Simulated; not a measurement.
A series of runs on Ga2O3 (R-3c).

```xyz
10
Lattice="2.4987 1.4426 4.4835 -2.4987 1.4426 4.4835 0.0000 -2.8852 4.4835" Properties=species:S:1:pos:R:3 pbc="T T T"
Ga    0.0000    0.0000   11.5082
Ga    0.0000    0.0000    8.6678
Ga    0.0000    0.0000    1.9425
Ga    0.0000    0.0000    4.7829
O     0.7575    1.5732    5.6044
O     0.9837   -1.4426    5.6044
O    -1.7412   -0.1306    5.6044
O    -0.7575   -1.5732    7.8462
O     1.7412    0.1306    7.8462
O    -0.9837    1.4426    7.8462
```

The cell and positions are those that the Materials Project relaxed with its own functionals (PBE, PBE+U or r2SCAN), kept fixed. This is not the form that Ga2O3 usually takes at ambient conditions.

G0W0 on PBE, 4×4×4 mesh, hard PAW files, bands and screening cutoff raised together. Program: an electronic-structure code.

```tsv
run	1000 / bands	G0W0 gap (eV)
1691 bands, 380 eV	0.5914	4.710
1036 bands, 270 eV	0.9653	4.671
314 bands, 110 eV	3.185	4.516
```

Question: Fit the values against 1000 / bands by a straight line and predict the withheld run, 636 bands, 190 eV (1000 / bands = 1.572). How good is the prediction?

Least squares: the means are x = 1.58 and y = 4.632 eV; Σ(x − x̄)(y − ȳ) = -0.2869 and Σ(x − x̄)² = 3.93, so the slope is -0.073.

G0W0: 4.748 −0.0730 x eV, with an r.m.s. residual of 0.005 eV. It predicts 4.633 eV; the run gave 4.624 eV, a miss of −0.009 eV, 5 % of the range of the series. The prediction is good.

The intercept estimates the gap at the basis limit on this mesh; the two highest rungs alone give 4.770 eV.

Limits: not at the basis limit; no spin-orbit coupling.

Measured cost of this study's runs, whether or not they are used above (G0W0, PBE, Ga2O3, 10 atoms, k-mesh 4×4×4, cutoff 1020 eV, contour deformation), all on 1 × NVIDIA H100 80GB HBM3 (shared by up to 6 runs) with 3 threads of AMD EPYC 7R13 (Zen 3), shared host:

| empty bands | screening cutoff | wall time |
| --- | --- | --- |
| 254 | 110 eV | 42 s |
| 576 | 190 eV | 82 s |
| 976 | 270 eV | 2.4 min |
| 1631 | 380 eV | 4.3 min |

[Paths, hosts, dates, memory and timing lines, banners, echoed tables and standing remarks are left out of the program output.]

[Logs are printed without paths, hosts, clocks, repeated set-up lines and the standing remarks that a program may print on its own settings, such as how far it seeks lower states.]

[Runs of the session that timed out or met a known fault of the program may be left out.]

[Cells called generated may have been cut or substituted from an entry of the Crystallography Open Database or the Materials Project.]

[Hosts, paths, dates, database ids (printed as entryN), source tags and the programs' standing remarks are cut or masked in the printed files.]
